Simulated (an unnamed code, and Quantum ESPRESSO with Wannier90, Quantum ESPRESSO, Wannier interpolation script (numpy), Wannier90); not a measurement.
# ZnPt in the unnamed code and in Quantum ESPRESSO with Wannier90

Aim: run one cell of ZnPt through two programs and see how far the Hall conductivities agree.

Method: PBE, plane waves, spinors with spin–orbit coupling; Wannier interpolation, in the unnamed code, and Quantum ESPRESSO with Wannier90.

Report form: the programs' logs are mostly left out.

## Step 1: Starting point

Symmetry: P4/mmm, No. 123, tetragonal system. Conventional cell: a = 2.864 Å, b = 2.864 Å, c = 3.510 Å, α = 90.00°, β = 90.00°, γ = 90.00°. Nearest to Zn lie 8 Pt at 2.68 Å and 4 Zn at 2.86 Å. Nearest to Pt lie 8 Zn at 2.68 Å and 4 Pt at 2.86 Å. Farther neighbours are not listed.

Coordinates:

```cif
data_structure
_symmetry_space_group_name_H-M 'P 1'
_symmetry_Int_Tables_number 1
_cell_length_a 2.8640
_cell_length_b 2.8640
_cell_length_c 3.5100
_cell_angle_alpha 90.000
_cell_angle_beta 90.000
_cell_angle_gamma 90.000
_cell_volume 28.79
loop_
_atom_site_label
_atom_site_type_symbol
_atom_site_fract_x
_atom_site_fract_y
_atom_site_fract_z
_atom_site_occupancy
Zn1 Zn 0.50000 0.50000 0.50000 1
Pt2 Pt 0.00000 0.00000 0.00000 1
```

The cell is taken from the Crystallography Open Database. 

## Step 2: Self-consistent run, the unnamed code

Without spin–orbit coupling the spin Hall conductivity of a non-magnetic crystal vanishes, so the run uses two-component states. It also sets the energy scale for the windows of the Wannier step. A path through the zone is solved too, as a test for the model.

input.yaml reads:

```yaml
crystal:
  lattice:
    - [2.864, 0.0, 0.0]
    - [0.0, 2.864, 0.0]
    - [0.0, 0.0, 3.51]
  atoms:
    - { symbol: Zn, position: [0.5, 0.5, 0.5] }
    - { symbol: Pt, position: [0.0, 0.0, 0.0] }
kpoints:
  mp_grid: { grid: [7, 7, 6] }
  band_path:
    path:
      - [0.0, 0.0, 0.0]
      - [0.0, 0.5, 0.0]
      - [0.5, 0.5, 0.0]
      - [0.0, 0.0, 0.0]
      - [0.0, 0.0, 0.5]
      - [0.0, 0.5, 0.5]
    npoints: 15
scf:
  occupations: { method: fermi_dirac, width: 0.05 }
  n_extra_bands: 16
  max_iter: 120
hamiltonian:
  xc: pbe
magnetization:
  noncollinear: true
  spin_orbit: true
output:
  write_bands: true
  eigenvalues: true
checkpoint:
  write: ck
```

Run with:

```console
dft run input.yaml --threads 2 --pin off --max-ram 6144MiB --backend cpu --events-out ev --progress --plain --runs-dir out
```

The job ended after 14 s (2 threads of Intel Xeon at 2.70GHz, shared host; peak memory 0.49 GiB; 26 s of CPU time).

This step gave:

| Item | Value |
| --- | --- |
| Fermi energy | 18.12 eV |

The run, held to time reversal, converged; its Fermi energy lies at 18.12 eV on this program's zero.

## Step 3: Overlaps and projections

The dense sums are done on a tight-binding model made from this coarse mesh. The frozen window covers the Fermi energy, where the model has to be best; the outer window reaches high to give the trial orbitals states to project on.

Trial orbitals: Zn 4s, Zn 4p, Zn 3d, Pt 6s, Pt 6p and Pt 5d (36 spinor functions). The windows are counted from the Fermi energy of the run before: outer to 42.0 eV above it, frozen to 3.0 eV.

input.yaml, the sections that differ from step 2:

```yaml
kpoints:
  mp_grid: { grid: [7, 7, 6] }
checkpoint:
  read: ck
output:
  wannier:
    kmesh: [5, 5, 4]
    projections:
      - { species: Zn, l: s, shell: 4 }
      - { species: Zn, l: p, shell: 4 }
      - { species: Zn, l: d, shell: 3 }
      - { species: Pt, l: s, shell: 6 }
      - { species: Pt, l: p, shell: 6 }
      - { species: Pt, l: d, shell: 5 }
    seedname: w
    disentanglement: { window: [7.44, 60.16], frozen_window: [7.44, 21.12] }
# crystal, scf, hamiltonian, magnetization: as in step 2
```

It took 30 s on 2 threads; peak memory 0.79 GiB.

The run wrote the overlaps, projections and energies for the next step.

## Step 4: Berry-phase sums

The spin Berry curvature peaks sharply where spin–orbit coupling splits states near the Fermi energy, so the sum is repeated on finer meshes, and a temperature smooths the occupation step.

A script picks the subspace from the projections, lowers the spread by a short descent, and takes spin and orbital operators from the orthonormalised projections. Pairs of states closer than 0.02 eV are damped in the spin and orbital sums (the key broadening serves the optics alone). Meshes are rounded to multiples of the Wannier mesh, and the results are averaged over the point group, which imposes its zeros and equalities. The tops of the windows are set anew from the energies on the Wannier mesh. The key l_leaves_out drops the listed p shells from the orbital operator. 

berry.in reads:

```
seed = w
model = projections
fermi_energy = 18.11542
temperature = 100
threads = 2
electrons = 22
meshes = 20 20 16  40 40 32  65 65 52
reduce_mesh = true
outer_window = 7.44 58.67
frozen_window = 7.44 21.12
subspace_iterations = 15
spread_steps = 150
start = atomic
l_leaves_out = 2 5  # p shells of the metals
broadening = 0.2
bands_file = bands.tsv
path = 0 0 0  0 0.5 0  0.5 0.5 0  0 0 0  0 0 0.5  0 0.5 0.5
check_window = 1.5
```

Run with:

```console
python berry.py berry.in
```

The job ended after 2.1 min (2 threads; peak memory 0.43 GiB; 3.7 min of CPU time).

Counting electrons on the dense mesh moves the Fermi energy by -139 meV from the typed one; the mesh and smearing of the self-consistent run and the miss of the model all enter. All sums of the script use the moved value.

The model follows the run's bands within 1.5 eV of the Fermi energy to 20 meV r.m.s. and 55 meV at worst, inside the 50 and 400 meV that were set as limits.

On the meshes from coarse to fine the spin Hall component z:xy at 100 K reads 305, 300 and 288 (hbar/e) S/cm. The last step changes it by about 4 %.

T = 100 K, mesh [65, 65, 52]. Table of spin Hall conductivity by shift of the Fermi energy, zero at the neutral filling; values in (hbar/e) S/cm:

```csv
shift of the Fermi energy (eV),z:xy,x:yz,y:zx
-1.50,-32.6,909,1302
-1.40,52.6,1099,1301
-1.35,58.2,1205,1352
-1.25,138,1330,1425
-1.20,232,1316,1407
-1.10,410,1294,1387
-1.00,485,1190,1277
-0.95,492,1126,1204
-0.85,476,987,1027
-0.75,401,859,865
-0.70,391,809,808
-0.60,367,733,717
-0.55,356,699,677
-0.45,338,647,617
-0.35,321,603,564
-0.30,312,584,542
-0.20,297,555,506
-0.10,294,535,477
-0.05,295,531,467
0.00,288,528,459
0.05,291,527,452
0.10,298,526,452
0.20,286,516,452
0.30,233,486,438
0.35,216,475,432
0.45,181,445,418
0.55,149,424,405
0.60,136,408,397
0.70,116,386,382
0.75,102,378,378
0.85,83.7,355,363
0.95,63.8,342,358
1.00,52.7,330,349
1.10,45.6,319,343
1.20,27,303,334
1.25,30.9,296,326
1.35,19.8,284,320
1.40,19.1,281,319
1.50,15.7,272,311
```

## Step 5: Self-consistent run, Quantum ESPRESSO

The second program starts from the same cell.

scf.in reads:

```
&control
  calculation = 'scf', prefix = 'w', outdir = './tmp', pseudo_dir = './pseudo'
/
&system
  ibrav = 0, nat = 2, ntyp = 2
  ecutwfc = 71
  occupations = 'smearing', smearing = 'fd', degauss = 0.003675
  nbnd = 55
  noncolin = .true., lspinorb = .true.
/
&electrons
  conv_thr = 1e-09, mixing_beta = 0.4, mixing_mode = 'plain', electron_maxstep = 100
/
CELL_PARAMETERS angstrom
 2.86400000 0.00000000 0.00000000
 0.00000000 2.86400000 0.00000000
 0.00000000 0.00000000 3.51000000
ATOMIC_SPECIES
 Zn 1.0 Zn.upf
 Pt 1.0 Pt.upf
ATOMIC_POSITIONS crystal
 Zn 0.50000000 0.50000000 0.50000000
 Pt 0.00000000 0.00000000 0.00000000
K_POINTS automatic
 7 7 6 0 0 0
```

Run with:

```console
OMP_NUM_THREADS=1 mpirun -n 2 pw.x -nk 2 -in scf.in > scf.out
```

This step gave:

```
Fermi energy : 20.28 eV
```

The run, held to time reversal, converged; its Fermi energy lies at 20.28 eV on this program's zero.

## Step 6: States on the Wannier mesh

This interface needs every point of a uniform mesh, without symmetry, and many empty states for the outer window.

nscf.in reads:

```
&control
  calculation = 'nscf', prefix = 'w', outdir = './tmp', pseudo_dir = './pseudo', verbosity = 'low'
/
&system
  ibrav = 0, nat = 2, ntyp = 2
  ecutwfc = 71
  occupations = 'smearing', smearing = 'fd', degauss = 0.003675
  nbnd = 90
  noncolin = .true., lspinorb = .true.
  nosym = .true., noinv = .true.
/
&electrons
  conv_thr = 1e-09, mixing_beta = 0.4, mixing_mode = 'plain', electron_maxstep = 100, diago_full_acc = .true.
/
CELL_PARAMETERS angstrom
 2.86400000 0.00000000 0.00000000
 0.00000000 2.86400000 0.00000000
 0.00000000 0.00000000 3.51000000
ATOMIC_SPECIES
 Zn 1.0 Zn.upf
 Pt 1.0 Pt.upf
ATOMIC_POSITIONS crystal
 Zn 0.50000000 0.50000000 0.50000000
 Pt 0.00000000 0.00000000 0.00000000
K_POINTS crystal
100
 0.0000000000 0.0000000000 0.0000000000 0.01000000
 0.0000000000 0.0000000000 0.2500000000 0.01000000
 0.0000000000 0.0000000000 0.5000000000 0.01000000
 ... (the rest of the uniform mesh)
```

Run with:

```console
OMP_NUM_THREADS=1 mpirun -n 2 pw.x -nk 2 -in nscf.in > nscf.out
```

## Step 7: The interface to Wannier90

Overlaps between neighbouring points give spreads and the position operator; the spin matrices serve the spin current.

pw2wan.in reads:

```
&inputpp
  outdir = './tmp', prefix = 'w', seedname = 'w'
  write_mmn = .true., write_amn = .true., write_spn = .true., spn_formatted = .true.
/
```

Run with:

```console
OMP_NUM_THREADS=1 mpirun -n 2 pw2wannier90.x -in pw2wan.in > pw2wannier90.out
```

## Step 8: Wannier90

The subspace is chosen for smoothness across the zone with the frozen states kept; with no localisation steps the functions are the projections of the trial orbitals on that subspace.

w.win reads:

```
num_wann = 36
num_bands = 74
exclude_bands = 1-16
dis_win_max = 62.5
dis_froz_max = 23.28
dis_num_iter = 40
dis_conv_tol = 1e-7
dis_mix_ratio = 0.8
num_iter = 0
conv_tol = 1e-6
conv_window = 4
num_print_cycles = 50
guiding_centres = true
spinors = true
spn_formatted = true
write_u_matrices = true
begin projections
f=0.500000,0.500000,0.500000:s;p;d
f=0.000000,0.000000,0.000000:s;p;d
end projections
begin unit_cell_cart
ang
 2.86400000 0.00000000 0.00000000
 0.00000000 2.86400000 0.00000000
 0.00000000 0.00000000 3.51000000
end unit_cell_cart
begin atoms_frac
Zn 0.50000000 0.50000000 0.50000000
Pt 0.00000000 0.00000000 0.00000000
end atoms_frac
mp_grid = 5 5 4
begin kpoints
 0.0000000000 0.0000000000 0.0000000000
 0.0000000000 0.0000000000 0.2500000000
 0.0000000000 0.0000000000 0.5000000000
 ... (the rest of the uniform mesh)
end kpoints
```

Run with:

```console
OMP_NUM_THREADS=1 mpirun -n 2 wannier90.x w > wannier90.out
```

Wannier90's subspace iteration was stopped at its cap, which is common practice; the check of the interpolation is the first test of the model.

Read from the output:

| Item | Value |
| --- | --- |
| gauge-invariant spread | 22.89 Å² |
| diagonal spread | 3.93e-4 Å² |
| off-diagonal spread | 18.71 Å² |
| total spread | 41.60 Å² |

Interpolated by postw90 (geninterp) along a path through the zone, the model misses the run's bands near the Fermi energy by 18 meV r.m.s. (56 meV at most).

## Step 9: Berry-phase sums

The same sums are made on Wannier90's model.

A script takes Wannier90's subspace and gauge as they are, with no iterations of its own, and reads the exact spin matrices. Pairs of states closer than 0.02 eV are damped in the spin and orbital sums (the key broadening serves the optics alone). Meshes are rounded to multiples of the Wannier mesh, and the results are averaged over the point group, which imposes its zeros and equalities. 

berry.in reads:

```
seed = w
model = wannier90
reduce_mesh = true
fermi_energy = 20.27906
temperature = 100
threads = 2
electrons = 22
meshes = 20 20 16  40 40 32  65 65 52
outer_window = 9.55 62.5
frozen_window = 9.55 23.28
broadening = 0.1
```

Run with:

```console
python berry.py berry.in
```

Elapsed: 1.9 min, on 2 threads; peak memory 0.45 GiB; 3.6 min of CPU time.

Counting electrons on the dense mesh moves the Fermi energy by -137 meV from the typed one; the mesh and smearing of the self-consistent run and the miss of the model all enter. All sums of the script use the moved value.

The model follows the run's bands within 1.5 eV of the Fermi energy to 18 meV r.m.s. and 56 meV at worst, inside the 50 and 400 meV that were set as limits.

On the meshes from coarse to fine the spin Hall component z:xy at 100 K reads 294, 286 and 275 (hbar/e) S/cm. The last step changes it by about 4 %, in the same direction as the step before and not much less, so it is still drifting.

## Step 10: Side by side

Potentials: PAW in the unnamed code, norm-conserving in Quantum ESPRESSO. Cutoffs 420 and 966 eV, self-consistent meshes 7×7×6 and 7×7×6, smearing 0.05 and 0.05 eV.

```csv
quantity,unnamed code,Quantum ESPRESSO
spin Hall conductivity ((hbar/e) S/cm),288,275
"miss along the path near the Fermi energy, r.m.s. (eV)",0.02022,0.0185
```

The runs together, line y:zx. Table of spin Hall conductivity, y:zx by shift of the Fermi energy, zero at the neutral filling; values in (hbar/e) S/cm:

```csv
shift of the Fermi energy (eV),unnamed code,Quantum ESPRESSO
-1.50,1302,1279
-1.40,1301,1290
-1.35,1352,1340
-1.25,1425,1416
-1.20,1407,1400
-1.10,1387,1381
-1.00,1277,1272
-0.95,1204,1201
-0.85,1027,1024
-0.75,865,862
-0.70,808,805
-0.60,717,715
-0.55,677,675
-0.45,617,616
-0.35,564,563
-0.30,542,541
-0.20,506,505
-0.10,477,476
-0.05,467,466
0.00,459,455
0.05,452,450
0.10,452,448
0.20,452,452
0.30,438,440
0.35,432,435
0.45,418,420
0.55,405,409
0.60,397,400
0.70,382,386
0.75,378,383
0.85,363,368
0.95,358,362
1.00,349,353
1.10,343,346
1.20,334,336
1.25,326,331
1.35,320,323
1.40,319,322
1.50,311,314
```

## Step 11: Size in conductance quanta

The volume an atom is 14.40 Å³, and its cube root, d = 2.43 Å, serves as a length scale. One conductance quantum over that length gives (e²/h)/d = 3.874×10⁻⁵ S / 2.43×10⁻⁸ cm = 1594 S/cm. The computed 275 (ħ/e) × S/cm is 0.17 of that. For a sample with a resistivity of 50 μΩ cm (σ = 2×10⁴ S/cm, a value assumed for the example) the spin Hall angle, θ = (2e/ħ) σ_s/σ, would be 2 × 275/20000 = 2.8 %; authors who leave out the factor 2 quote half of that.

## Step 12: Outcome

* spin Hall conductivity, the unnamed code: 288 (hbar/e) S/cm
* spin Hall conductivity, Quantum ESPRESSO: 275 (hbar/e) S/cm

What this shows: The spin Hall conductivities, 288 and 275, differ by 4.5 % of the larger. Over the scan the two curves (y:zx) lie furthest apart at a shift of -1.50 eV (1302 against 1279), which is 1.6 % of the larger curve's peak. Both models are summed by one script on like meshes, so this tests the states and the Wannier functions, not the sum. The spin operators differ too: projected for the unnamed code, exact for Quantum ESPRESSO. postw90, at 0 K, on coarse meshes and at the typed Fermi energy (+137 meV from the one used above), gives a spin Hall component z:xy of 212 on 15×15×12; sums at 0 K on such meshes scatter, so these are rough checks. Only the intrinsic part is computed; wherever there are carriers, scattering adds side-jump and skew parts of either sign.

[Logs and program files are shortened in this print: banners, set-up blocks, solver, clock and traceback lines can be left out without a mark of their own.]

[Logs are printed without paths, hosts, clocks, repeated set-up lines and the standing remarks that a program may print on its own settings, such as how far it seeks lower states.]

[Hosts, paths, dates, database ids (printed as entryN), source tags and the programs' standing remarks are cut or masked in the printed files.]

[Where a cell is said to come from a database of computed structures, the database is the Materials Project.]

[Lattice constants of own cells that a recipe calls measured were typed without a cited source.]

[This study's Quantum ESPRESSO runs used version 7.5.]
